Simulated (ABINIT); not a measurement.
# A GW chain in ABINIT: GaP (F-43m), part 2 of 3

How does a plane-wave GW calculation on GaP (F-43m) run from the first input to the gap?

ABINIT 10.8.3; LDA and many-body steps on it, plane waves. Known limits of the many-body steps: not at the basis limit; no spin-orbit coupling; coarse k mesh.

So far. Step 2 (Ground state): The gap is indirect, with the least direct gap 0.10 eV higher.

## (3) Bands along the symmetry lines

Level of this step: DFT, LDA, plane waves, norm-conserving pseudopotentials (ABINIT).

The cheap functional maps the bands first; the places of the edges decide which points the dearer methods must see.

Contents of run.abi:

```
acell 3*1.0 Angstrom
rprim 
  0.000000000000 2.725250000000 2.725250000000
  2.725250000000 0.000000000000 2.725250000000
  2.725250000000 2.725250000000 0.000000000000
ntypat 2
znucl 31 15
natom 2
typat 1 2
xred 
  0.000000000000 0.000000000000 0.000000000000
  0.250000000000 0.250000000000 0.250000000000
pp_dirpath "pseudos"
pseudos "Ga.upf, P.upf"
ecut 45
iscf -2
irdden 1
kptopt 0
nkpt 50
kpt 
  0.00000000 0.00000000 0.00000000
  -0.06250000 -0.06250000 0.00000000
  -0.12500000 -0.12500000 0.00000000
  -0.18750000 -0.18750000 0.00000000
  -0.25000000 -0.25000000 0.00000000
  -0.31250000 -0.31250000 0.00000000
  -0.37500000 -0.37500000 0.00000000
  -0.43750000 -0.43750000 0.00000000
  -0.50000000 -0.50000000 0.00000000
  -0.48437500 -0.48437500 0.03125000
  -0.46875000 -0.46875000 0.06250000
  -0.45312500 -0.45312500 0.09375000
  -0.43750000 -0.43750000 0.12500000
  -0.42187500 -0.42187500 0.15625000
  -0.40625000 -0.40625000 0.18750000
  -0.39062500 -0.39062500 0.21875000
  -0.37500000 -0.37500000 0.25000000
  -0.37500000 0.00000000 0.37500000
  -0.32812500 0.00000000 0.32812500
  -0.28125000 0.00000000 0.28125000
  -0.23437500 0.00000000 0.23437500
  -0.18750000 0.00000000 0.18750000
  -0.14062500 0.00000000 0.14062500
  -0.09375000 0.00000000 0.09375000
  -0.04687500 0.00000000 0.04687500
  0.00000000 0.00000000 0.00000000
  0.00000000 0.00000000 0.06250000
  0.00000000 0.00000000 0.12500000
  0.00000000 0.00000000 0.18750000
  0.00000000 0.00000000 0.25000000
  0.00000000 0.00000000 0.31250000
  0.00000000 0.00000000 0.37500000
  0.00000000 0.00000000 0.43750000
  -0.00000000 -0.00000000 0.50000000
  -0.06250000 -0.03125000 0.46875000
  -0.12500000 -0.06250000 0.43750000
  -0.18750000 -0.09375000 0.40625000
  -0.25000000 -0.12500000 0.37500000
  -0.31250000 -0.15625000 0.34375000
  -0.37500000 -0.18750000 0.31250000
  -0.43750000 -0.21875000 0.28125000
  -0.50000000 -0.25000000 0.25000000
  -0.50000000 -0.28125000 0.21875000
  -0.50000000 -0.31250000 0.18750000
  -0.50000000 -0.34375000 0.15625000
  -0.50000000 -0.37500000 0.12500000
  -0.50000000 -0.40625000 0.09375000
  -0.50000000 -0.43750000 0.06250000
  -0.50000000 -0.46875000 0.03125000
  -0.50000000 -0.50000000 0.00000000
istwfk *1
nband 23
nbdbuf 5
tolwfr 1e-07
nstep 50
prtwf 0
prtvol 0
indata_prefix "in"
outdata_prefix "out"
tmpdata_prefix "tmp"
```

Started as:

```sh
OMP_NUM_THREADS=1 mpirun -n 4 abinit run.abi > log
```

Numbers of over 12 decimals in the logs are rounded to 6 here.

The log of the run:

```text
.Version 10.8.3 of ABINIT. v10.8.2 released Aug 2026.

 Symmetries : space group F-4 3 m (#216); Bravais cF (face-center cubic)
[... echo of the input left out ...]
== DATASET  1 ==================================================================
-   mpi_nproc: 4, omp_nthreads: 1 (-1 if OMP is not activated)

--- !DatasetInfo
iteration_state: {dtset: 1, }
dimensions: {natom: 2, nkpt: 50, mband: 23, nsppol: 1, nspinor: 1, nspden: 1, mpw: 3972, }
cutoff_energies: {ecut:  45.0, pawecutdg:  -1.0, }
electrons: {nelect:   2.60000000E+01, charge:   0.00000000E+00, occopt:   1.00000000E+00, tsmear:   1.00000000E-02, }

 Real(R)+Recip(G) space primitive vectors, cartesian coordinates (Bohr,Bohr^-1):
 R(1)=  0.0000000  5.1499761  5.1499761  G(1)= -0.0970878  0.0970878  0.0970878
 R(2)=  5.1499761  0.0000000  5.1499761  G(2)=  0.0970878 -0.0970878  0.0970878
 R(3)=  5.1499761  5.1499761  0.0000000  G(3)=  0.0970878  0.0970878 -0.0970878
 Unit cell volume ucvol=  2.7317795E+02 bohr^3
 Angles (23,13,12)=  6.00000000E+01  6.00000000E+01  6.00000000E+01 degrees

 getcut: wavevector=  0.0000  0.0000  0.0000  ngfft=  45  45  45
         ecut(hartree)=     45.000   => boxcut(ratio)=   2.00060

--- Pseudopotential description ------------------------------------------------
- Ga Generated using ONCVPSP code by D. R. Hamann
- 31.00000  21.00000  180309                  znucl, zion, pspdat
12 -1012 2 -1 1858                            pspcod,pspxc,lmax,lloc,mmax
     nproj     2     2     2
  pspatm : epsatm=   21.89818218
         --- l  ekb(1:nproj) -->
             0    4.942386   -1.222782
             1   -5.724586   -1.365263
             2  -10.663097   -3.851155
 pspatm: atomic psp has been read  and splines computed

- P Generated using ONCVPSP code by D. R. Hamann
- 15.00000   5.00000  180309                  znucl, zion, pspdat
12 -1012 2 -1 1298                            pspcod,pspxc,lmax,lloc,mmax
     nproj     2     2     2
  pspatm : epsatm=    7.03163270
         --- l  ekb(1:nproj) -->
[...]
pspatm: atomic psp has been read  and splines computed

--------------------------------------------------------------------------------

================================================================================
 prteigrs : about to open file out_EIG
 Non-SCF case, kpt    1 (  0.00000  0.00000  0.00000), residuals and eigenvalues=
  8.02E-08  1.12E-08  1.22E-08  2.97E-08  2.19E-08  9.24E-08  8.37E-08  2.35E-08
  3.88E-08  9.39E-08  3.29E-08  7.11E-08  4.44E-08  3.71E-08  2.56E-08  6.83E-08
  9.65E-08  3.38E-08  8.58E-08  8.09E-08  5.24E-08  4.03E-08  4.64E-08
 -5.0601E+00 -3.2646E+00 -3.2646E+00 -3.2646E+00 -3.5313E-01 -3.5313E-01
 -3.5313E-01 -3.4985E-01 -3.4985E-01 -2.7359E-01  1.8667E-01  1.8667E-01
  1.8667E-01  2.4509E-01  3.2588E-01  3.2588E-01  3.2588E-01  4.9833E-01
  5.4462E-01  5.4462E-01  6.3776E-01  6.3776E-01  6.3776E-01
[...]
5.4584E-01  5.5348E-01  6.5832E-01  6.5832E-01  6.7222E-01
[...]
Non-SCF case, kpt   49 ( -0.50000 -0.46875  0.03125), residuals and eigenvalues=
[...]
6.3361E-01  6.6063E-01  6.6256E-01  7.3604E-01  8.1553E-01
 Non-SCF case, kpt   50 ( -0.50000 -0.50000  0.00000), residuals and eigenvalues=
[...]
-3.5131E-01 -3.5131E-01 -3.4934E-01 -1.6321E-01 -6.5425E-02  8.7095E-02
  8.7095E-02  2.4175E-01  2.4828E-01  5.6977E-01  5.6977E-01  5.8866E-01
  6.3981E-01  6.5770E-01  6.5770E-01  7.2838E-01  8.1291E-01

--- !ResultsGS
iteration_state: {dtset: 1, }
comment   : Summary of ground state results
lattice_vectors:
- [  0.0000000,   5.1499761,   5.1499761, ]
- [  5.1499761,   0.0000000,   5.1499761, ]
- [  5.1499761,   5.1499761,   0.0000000, ]
lattice_lengths: [   7.28317,    7.28317,    7.28317, ]
lattice_angles: [ 60.000,  60.000,  60.000, ] # degrees, (23, 13, 12)
lattice_volume:   2.7317795E+02
convergence: {deltae:  0.000E+00, res2:  0.000E+00, residm:  9.993E-08, diffor:  0.000E+00, }
etotal    :  -2.54924067E+02
entropy   :   0.00000000E+00
fermie    :   1.86671467E-01
cartesian_stress_tensor: null
pressure_GPa: null
xred      :
- [  0.0000E+00,   0.0000E+00,   0.0000E+00, Ga]
- [  2.5000E-01,   2.5000E-01,   2.5000E-01,  P]
cartesian_forces: null
force_length_stats: {min: null, max: null, mean: null, }

 Integrated electronic density in atomic spheres:
 ------------------------------------------------
 Atom  Sphere_radius  Integrated_density
[...]
================================================================================

 ----iterations are completed or convergence reached----

 Mean square residual over all n,k,spin=   47.889E-09; max=  99.926E-09
 reduced coordinates (array xred) for    2 atoms
       0.000000000000      0.000000000000      0.000000000000
       0.250000000000      0.250000000000      0.250000000000

 cartesian coordinates (angstrom) at end:
    1      0.000000     0.000000     0.000000
    2      1.362625     1.362625     1.362625
 length scales=  1.889726125908  1.889726125908  1.889726125908 bohr
              =  1.000000000000  1.000000000000  1.000000000000 angstroms
 prteigrs : about to open file out_EIG
 Eigenvalues (hartree) for nkpt=  50  k points:
 kpt#   1, nband= 23, wtk=  1.00000, kpt=  0.0000  0.0000  0.0000 (reduced coord)
[...]
kpt#   2, nband= 23, wtk=  1.00000, kpt= -0.0625 -0.0625  0.0000 (reduced coord)
[...]
kpt#   3, nband= 23, wtk=  1.00000, kpt= -0.1250 -0.1250  0.0000 (reduced coord)
[...]
kpt#  49, nband= 23, wtk=  1.00000, kpt= -0.5000 -0.4687  0.0313 (reduced coord)
[...]
0.56404    0.59230    0.63361    0.66063    0.66256    0.73604    0.81553
 kpt#  50, nband= 23, wtk=  1.00000, kpt= -0.5000 -0.5000  0.0000 (reduced coord)
  -5.06006   -3.26475   -3.26474   -3.26474   -0.35766   -0.35133   -0.35131   -0.35131
  -0.34934   -0.16321   -0.06543    0.08710    0.08710    0.24175    0.24828    0.56977
   0.56977    0.58866    0.63981    0.65770    0.65770    0.72838    0.81291

== END DATASET(S) ==============================================================
================================================================================

 -outvars: echo values of variables after computation  --------
            nband          23
             nkpt          50
          spgroup         216
 [... the other variables as echoed above ...]

 Calculation completed.
```

Wall time 21 s (4 MPI ranks of Arm Neoverse V1, shared host); peak memory 0.32 GiB; 83 s of CPU time.

This step gave:

* gap: 1.441 eV
* k of the valence top: 0, 0, 0
* k of the conduction bottom: -0.4375, -0.4375, 0
* least direct gap: 1.590 eV

The gap is 1.441 eV, −0.049 eV from the run before at this level.

Electronic bands along the path, in eV, zero at the top of the highest filled band:

```
    point  band 10  band 11  band 12  band 13  band 14  band 15  band 16  band 17
        Γ   -12.52     0.00     0.00     0.00     1.59     3.79     3.79     3.79
  halfway   -11.48    -3.75    -1.70    -1.70     2.04     3.57     6.64     6.64
        X    -9.52    -6.86    -2.71    -2.71     1.50     1.68    10.42    10.42
  halfway    -9.50    -6.81    -3.28    -2.60     1.70     2.62     9.35     9.55
        U    -9.56    -6.65    -3.99    -2.28     2.04     4.68     8.10     8.14
jump to K    -9.56    -6.65    -3.99    -2.28     2.04     4.68     8.10     8.14
  halfway   -11.38    -4.31    -2.49    -0.67     3.15     4.85     4.91     5.72
        Γ   -12.52     0.00     0.00     0.00     1.59     3.79     3.79     3.79
  halfway   -11.75    -3.94    -0.67    -0.67     1.98     4.65     4.65     6.17
        L   -10.44    -6.72    -1.13    -1.13     1.49     4.63     4.63     8.05
  halfway   -10.03    -6.51    -3.25    -1.96     3.33     4.17     6.35     7.78
        W    -9.43    -6.66    -3.62    -3.47     4.59     4.76     5.96     6.00
  halfway    -9.47    -6.76    -3.20    -3.13     2.63     2.81     8.35     8.45
        X    -9.52    -6.86    -2.71    -2.71     1.50     1.68    10.42    10.42
```

The electronic bands as a text plot (rows in eV, shown from -8.0 to 7.4 only):

```
    7.0 |    +             +                 ++         +   +
    6.4 |     ++            ++              +         ++ + +
    5.8 |    +             ++++++++                  +  +++
    5.1 |                     +++  ++      +        +    +
    4.5 |  ++             +      ++      +++++++++++++++++++
    3.8 |++  +++         +         ++++++++            ++   +
    3.2 |  ++   ++      +     +++++                   +
    2.6 |  +++    +    +   +++     ++    ++         ++       ++
    1.9 | +   ++++ ++++++++          +  +  +++++  ++          +++
    1.3 |+        +++++               ++        ++              +
    0.6 |
    0.0 |**                        ********
   -0.6 | ***                   ******  *  ****
   -1.3 |    *              ****               ******
   -1.9 |  ** ****         *     ****    **         ***
   -2.6 |    *    *********     *          *         * **      **
   -3.2 |             ***     ** **                   *  ******
   -3.8 |     **         *****              *          *****
   -4.5 |       **              *
   -5.1 |                     **             **
   -5.8 |         *         **                 *
   -6.4 |          **    ***                    * ***********
   -7.0 |            ****                        *           ****
   -7.7 |
         Γ           X  U|K            Γ         L        W     X
```

## (4) Empty states on the mesh, 4×4×4 mesh, 1048 bands

The sums over transitions need many empty states on a uniform mesh; this step solves for them.

Contents of run.abi:

```
acell 3*1.0 Angstrom
rprim 
  0.000000000000 2.725250000000 2.725250000000
  2.725250000000 0.000000000000 2.725250000000
  2.725250000000 2.725250000000 0.000000000000
ntypat 2
znucl 31 15
natom 2
typat 1 2
xred 
  0.000000000000 0.000000000000 0.000000000000
  0.250000000000 0.250000000000 0.250000000000
pp_dirpath "pseudos"
pseudos "Ga.upf, P.upf"
ecut 45
ngkpt 4 4 4
nshiftk 1
shiftk 0 0 0
kptopt 1
chksymbreak 0
irdden 1
istwfk *1
nband 1048
prtvol 0
optdriver 6
gwr_task "HDIAGO"
paral_kgb 0
occopt 1
indata_prefix "in"
outdata_prefix "out"
tmpdata_prefix "tmp"
```

The log of the run:

```text
[banner, memory and clock lines left out]
.Version 10.8.3 of ABINIT. v10.8.2 released Aug 2026.

 Symmetries : space group F-4 3 m (#216); Bravais cF (face-center cubic)
[... echo of the input left out ...]
== DATASET  1 ==================================================================
-   mpi_nproc: 4, omp_nthreads: 1 (-1 if OMP is not activated)

--- !DatasetInfo
iteration_state: {dtset: 1, }
dimensions: {natom: 2, nkpt: 8, mband: 1048, nsppol: 1, nspinor: 1, nspden: 1, mpw: 3972, }
cutoff_energies: {ecut:  45.0, pawecutdg:  -1.0, }
electrons: {nelect:   2.60000000E+01, charge:   0.00000000E+00, occopt:   1.00000000E+00, tsmear:   1.00000000E-02, }

.Using double precision arithmetic; gwpc =  8

- Reading GS density from: in_DEN

--- Pseudopotential description ------------------------------------------------
- Ga Generated using ONCVPSP code by D. R. Hamann
- 31.00000  21.00000  180309                  znucl, zion, pspdat
12 -1012 2 -1 1858                            pspcod,pspxc,lmax,lloc,mmax
     nproj     2     2     2
  pspatm : epsatm=   21.89818218
         --- l  ekb(1:nproj) -->
             0    4.942386   -1.222782
             1   -5.724586   -1.365263
             2  -10.663097   -3.851155
 pspatm: atomic psp has been read  and splines computed

- P Generated using ONCVPSP code by D. R. Hamann
- 15.00000   5.00000  180309                  znucl, zion, pspdat
12 -1012 2 -1 1298                            pspcod,pspxc,lmax,lloc,mmax
     nproj     2     2     2
  pspatm : epsatm=    7.03163270
         --- l  ekb(1:nproj) -->
             0    6.795192    1.078292
             1    3.452929    0.907117
             2   -3.024864   -0.802189
 pspatm: atomic psp has been read  and splines computed

   7.52175187E+02                                ecore*ucvol(ha*bohr**3)

 Total charge density [el/Bohr^3]
)     Maximum=    6.4458E+00  at reduced coord.    0.0444    0.9333    0.9778
)     Minimum=    2.0257E-03  at reduced coord.    0.2444    0.2444    0.2444
   Integrated=    2.6000E+01

 === KS gaps after direct diagonalization ===
 Indirect band gap semiconductor
 Fundamental gap:     1.490 (eV)
   VBM:     5.080 (eV) at k: [ 0.0000E+00,  0.0000E+00,  0.0000E+00]
   CBM:     6.570 (eV) at k: [ 5.0000E-01,  0.0000E+00,  0.0000E+00]
 Direct gap:         1.590 (eV) at k: [ 0.0000E+00,  0.0000E+00,  0.0000E+00]

== END DATASET(S) ==============================================================

 -outvars: echo values of variables after computation  --------
           etotal      0.0000000000E+00
            nband        1048
             nkpt           8
          spgroup         216
 [... the other variables as echoed above ...]

 Calculation completed.
```

Wall time 1.8 min (4 MPI ranks); peak memory 3.8 GiB.

This step gave:

```yaml
gap: 1.490 eV
k_of_the_valence_top: 0, 0, 0
k_of_the_conduction_bottom: 0.5, 0, 0
least_direct_gap: 1.590 eV
k_points_computed: 8
lowest_point_of_the_top_converged_band_above_the_valence_top: 485.0819 eV
```

On this mesh the gap is 1.490 eV.

## (5) Screening, 4×4×4 mesh, 720 bands, screening to 466.9 eV

The RPA dielectric matrix is built and inverted for each q.

This step: RPA screening on LDA, plane waves, norm-conserving pseudopotentials.

Changes to run.abi since step 4:

```diff
@@ -20,10 +20,11 @@
 chksymbreak 0
-irdden 1
 istwfk *1
-nband 1048
-prtvol 0
-optdriver 6
-gwr_task "HDIAGO"
-paral_kgb 0
 occopt 1
+irdwfk 1
+optdriver 3
+nband 720
+ecuteps 17.16
+inclvkb 2
+awtr 1
+symchi 1
 indata_prefix "in"
```

The log of the run:

```text
.Version 10.8.3 of ABINIT. v10.8.2 released Aug 2026.

 Symmetries : space group F-4 3 m (#216); Bravais cF (face-center cubic)
[... echo of the input left out ...]
== DATASET  1 ==================================================================
-   mpi_nproc: 4, omp_nthreads: 1 (-1 if OMP is not activated)

--- !DatasetInfo
iteration_state: {dtset: 1, }
dimensions: {natom: 2, nkpt: 8, mband: 720, nsppol: 1, nspinor: 1, nspden: 1, mpw: 3972, }
cutoff_energies: {ecut:  45.0, pawecutdg:  -1.0, }
electrons: {nelect:   2.60000000E+01, charge:   0.00000000E+00, occopt:   1.00000000E+00, tsmear:   1.00000000E-02, }

 SCREENING: Calculation of the susceptibility and dielectric matrices

 Based on a program developped by R.W. Godby, V. Olevano, G. Onida, and L. Reining.
 Incorporated in ABINIT by V. Olevano, G.-M. Rignanese, and M. Torrent.
.Using double precision arithmetic ; gwpc =  8

[... cell and pseudopotentials left out ...]
--------------------------------------------------------------------------------

 ==== K-mesh for the wavefunctions ====
 Number of points in the irreducible wedge :     8
[... list of points left out ...]
 Together with 24 symmetry operations and time-reversal symmetry
 yields    64 points in the full Brillouin Zone.

 ==== Q-mesh for the screening function ====
 Number of points in the irreducible wedge :     8
[... list of points left out ...]
 Together with 24 symmetry operations and time-reversal symmetry
 yields    64 points in the full Brillouin Zone.

 setmesh: FFT mesh size selected  =    36x   36x   36
          total number of points  =        46656

 vcoul_init : cutoff-mode = AUXILIARY_FUNCTION
 q-points for optical limit:   1
     1)      0.000010    0.000020    0.000030

- screening: taking advantage of time-reversal symmetry
- Maximum band index for partially occupied states nbvw = 13
- Remaining bands to be divided among processors   nbcw = 707
- Number of bands treated by each node ~176

 Number of electrons calculated from density =   26.0000; Expected =   26.0000
 average of density, n =  0.095176
 r_s =    1.3587
 omega_plasma =   29.7591 [eV]

 calculating chi0 at frequencies [eV] :
  1    0.000000E+00    0.000000E+00
  2    0.000000E+00    2.975908E+01

--------------------------------------------------------------------------------
  q-point number  1        q = ( 0.000000, 0.000000, 0.000000) [r.l.u.]
--------------------------------------------------------------------------------
[... chi0 elements left out ...]
 For q-point:  0.000010 0.000020 0.000030
  dielectric constant =  21.2089
  dielectric constant without local fields =  22.9577

  Average fulfillment of the sum rule on Im[epsilon] for q-point    1 :     93.82  [%]
[... wings left out ...]
  q-point number  2        q = ( 0.250000, 0.000000, 0.000000) [r.l.u.]
--------------------------------------------------------------------------------
[... chi0 elements left out ...]
  Average fulfillment of the sum rule on Im[epsilon] for q-point    2 :     98.49  [%]

 [... 6 further q-points ...]
```

The job ended after 21 min (4 MPI ranks; peak memory 5.4 GiB).

This step gave:

| Item | Value |
| --- | --- |
| ε∞ with local fields, on this mesh, along the program's q direction | 21.21 |
| the same without local fields | 22.96 |
| plasma frequency | 29.76 eV |
| plane waves in the screening matrix | 941 |

Local fields lower ε∞ by 8 %. On a Γ-centred mesh this coarse the value itself is usually too large, while a short band sum pulls it down.

(Part 2 of 3 ends here.)

[Paths, hosts, dates, memory and timing lines, banners, echoed tables and standing remarks are left out of the program output.]

[Logs are printed without paths, hosts, clocks, repeated set-up lines and the standing remarks that a program may print on its own settings, such as how far it seeks lower states.]

[Runs of the session that timed out or met a known fault of the program may be left out.]

[Hosts, paths, dates, database ids (printed as entryN), source tags and the programs' standing remarks are cut or masked in the printed files.]

[G0W0 gaps are taken among the corrected bands and points alone; a level outside them can change the order at an edge.]

[Where the unnamed code stands beside ABINIT at settings called matched, ABINIT's density can come from a denser mesh and the files from another edition; pairs whose starting gaps differed by over 0.03 eV were left out, so agreement reads better than it is.]
